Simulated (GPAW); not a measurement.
# How the form of the self-energy moves the gap of Diamond (Fd-3m, 2 atoms a cell)

Aim: compare treatments of exchange, screening and correlation for the gap of Diamond (Fd-3m, 2 atoms a cell).

Main program and level: GPAW 26.7.0; LDA and many-body steps on it, plane waves.

**Experimental background.**

- Gap 5.5 eV: band gap, experimental literature value; bulk crystal (quoted in “Fermi level pinning by defects can explain the large reported carbon 1s binding energy variations in diamond”, 2019, arxiv:1902.02958).

- Gap 5.47 eV: experimental band gap used as input; bulk crystal (quoted in “Enhanced Electron Emission Performance and Air‐Surface Stability in ScO‐Terminated Diamond for Thermionic Energy Converters”, 2024, pmc:11600692).

This is a report of a sequence of runs, with most program output left out.

### Step 1. The starting structure

The structure is cubic, space group Fd-3m (No. 227). Conventional cell: a = 3.567 Å, b = 3.567 Å, c = 3.567 Å, α = 90.00°, β = 90.00°, γ = 90.00°. Nearest to C lie 4 C at 1.54 Å.

As a file:

```xyz
2
Lattice="0.0000 1.7834 1.7834 1.7834 0.0000 1.7834 1.7834 1.7834 0.0000" Properties=species:S:1:pos:R:3 pbc="T T T"
C     0.0000    0.0000    0.0000
C     0.8917    0.8917    0.8917
```

The cell and positions come from the Crystallography Open Database and are kept as given unless a step says otherwise.

### Step 2. Empty states on the mesh, 8×8×8 mesh, 69 bands

This step: GPAW 26.7.0; DFT, LDA, plane waves, PAW.

The sums over transitions need many empty states on a uniform mesh; this step solves for them.

run.py

```python
import json
import numpy as np
from gpaw.mpi import world
from gpaw import GPAW

calc = GPAW('gs.gpw').fixed_density(kpts={'size': (8, 8, 8), 'gamma': True},
    parallel={'domain': 1, 'band': 1},
    txt='nscf.txt')
calc.diagonalize_full_hamiltonian(nbands=69)
calc.write('full.gpw', mode='all')
res = {}
kpts = calc.get_ibz_k_points()
res['kpts'] = kpts
res['eigenvalues'] = [calc.get_eigenvalues(kpt=k) for k in range(len(kpts))]
res['n_electrons'] = calc.get_number_of_electrons()

if world.rank == 0:
    with open('result.json', 'w') as f:
        json.dump(res, f, default=lambda x: x.tolist())
```

The run is started by

```console
> mpirun -n 12 gpaw python run.py
```

It took 11 s on 12 MPI ranks of Arm Neoverse V1, shared host; peak memory 1.8 GiB.

This step gave:

```
gap                                                           : 4.102 eV
k of the valence top                                          : 0, 0, 0
k of the conduction bottom                                    : 0.375, 0.375, 0
least direct gap                                              : 5.548 eV
k points computed                                             : 29
lowest point of the top converged band, above the valence top : 158.9773 eV
```

On this mesh the gap is 4.102 eV.

### Step 3. G0W0, Godby-Needs plasmon pole

Now the one-shot GW correction: screening in the RPA, then the self-energy of the levels asked for.

This step: G0W0 with a vertex from the rALDA kernel on LDA, plane waves, PAW.

run.py

```python
import json
import numpy as np
from gpaw.mpi import world
from gpaw.response.g0w0 import G0W0

gw = G0W0('full.gpw',
    filename='gw',
    kpts=[0, 12],
    bands=(2, 6),
    ecut=175,
    nbands=59,
    integrate_gamma='WS',
    ppa=True,
    xc='rALDA',
    fxc_mode=None,
    fxc_modes=['GWP', 'GWS', 'GWG'],
    do_GW_too=True)
gw.calculate()
res = {mode: {k: v for k, v in r.items() if k != 'sigma_eskwn'}
       for mode, r in gw.all_results.items()}

if world.rank == 0:
    with open('result.json', 'w') as f:
        json.dump(res, f, default=lambda x: x.tolist())
```

The run is started by

```console
> mpirun -n 12 gpaw python run.py
```

Wall time 2.3 min (12 MPI ranks); peak memory 2.5 GiB; 18 min of CPU time.

This step gave:

| Property | Result |
| --- | --- |
| gap with the vertex in the polarisability | 5.281 eV |
| gap with the vertex in the self-energy | 5.506 eV |
| gap with the vertex in both | 5.409 eV |
| G0W0 gap on the points computed | 5.377 eV |
| least direct G0W0 gap on the computed points | 7.281 eV |
| Z at the valence top | 0.8298 |
| Z at the conduction bottom | 0.8411 |
| starting gap on the mesh | 4.102 eV |
| k of the valence top | 0, 0, 0 |
| k of the conduction bottom | 0.375, 0.375, 0 |

The gap on the mesh goes from 4.10 eV to 5.38 eV, a correction of +1.28 eV.

### Step 4. G0W0 with rALDA vertex

run.py, as its differences from that of step 3:

```diff
@@ -9,4 +9,4 @@
     bands=(2, 6),
-    ecut=175,
-    nbands=59,
+    ecut=105,
+    nbands=27,
     integrate_gamma='WS',
@@ -14,5 +14,3 @@
     xc='rALDA',
-    fxc_mode=None,
-    fxc_modes=['GWP', 'GWS', 'GWG'],
-    do_GW_too=True)
+    fxc_mode='GWG')
 gw.calculate()
```

The run is started by

```console
> mpirun -n 12 gpaw python run.py
```

Wall time 48 s (12 MPI ranks); peak memory 2.3 GiB.

This step gave:

* quasiparticle gap on the points computed: 5.284 eV
* least direct quasiparticle gap on the computed points: 7.205 eV
* Z at the valence top: 0.8363
* Z at the conduction bottom: 0.8493
* starting gap on the mesh: 4.102 eV
* k of the valence top: 0, 0, 0
* k of the conduction bottom: 0.375, 0.375, 0

Against G0W0 in GPAW (8×8×8 mesh, 59 bands, screening to 175 eV, Godby-Needs plasmon pole), the gap moves by −0.094 eV.

### Step 5. Side by side

Times are wall times on 12 MPI ranks of Arm Neoverse V1, shared host. The host was busy with other work, so they are no guide to cost.

| run | mesh | bands | screening cutoff (eV) | DFT gap (eV) | gap on the mesh (eV) | direct (eV) | time |
| --- | --- | --- | --- | --- | --- | --- | --- |
| G0W0, Godby-Needs plasmon pole | 8×8×8 | 59 | 175 | 4.102 | 5.377 | 7.281 | 2.3 min |
| G0W0 with rALDA vertex | 8×8×8 | 27 | 105 | 4.102 | 5.284 | 7.205 | 48 s |

### Step 6. Summary of results

| Item | Value |
| --- | --- |
| G0W0, Godby-Needs plasmon pole | 5.377 eV |
| G0W0 with rALDA vertex | 5.284 eV |
| known limits | not at the basis limit |

**Reading.** G0W0 with rALDA vertex: −0.094 eV against G0W0, Godby-Needs plasmon pole, at other bands or cutoff, so not like for like. With the rALDA kernel as a vertex the gap is 5.28 eV (in the polarisability), 5.51 eV (in the self-energy) and 5.41 eV (in both), against 5.38 eV without. Against experiment, by G0W0, Godby-Needs plasmon pole: the gap of 5.38 eV lies −0.12 eV from the measured 5.5 eV (kind not stated, quoted 2019); the gap of 5.38 eV lies −0.09 eV from the measured 5.47 eV (kind not stated, quoted 2024). These are gaps on the mesh, at modest bands and cutoff. The calculation has static nuclei and no excitons; a measured gap holds zero-point and thermal motion, which mostly lowers it. Bands and cutoff are finite, so the gap is not at the basis limit. The miss can reach some tenths of an eV and take either sign; the mesh is an error of its own. These stock PAW sets were not made for GW. In the G0W0 runs levels were corrected at 2 k points alone, so a gap called «on the mesh» is the least over those, and an edge elsewhere would be missed.

[Paths, hosts, dates, memory and timing lines, banners, echoed tables and standing remarks are left out of the program output.]

[Logs are printed without paths, hosts, clocks, repeated set-up lines and the standing remarks that a program may print on its own settings, such as how far it seeks lower states.]

[Runs of the session that timed out or met a known fault of the program may be left out.]

[Hosts, paths, dates, database ids (printed as entryN), source tags and the programs' standing remarks are cut or masked in the printed files.]
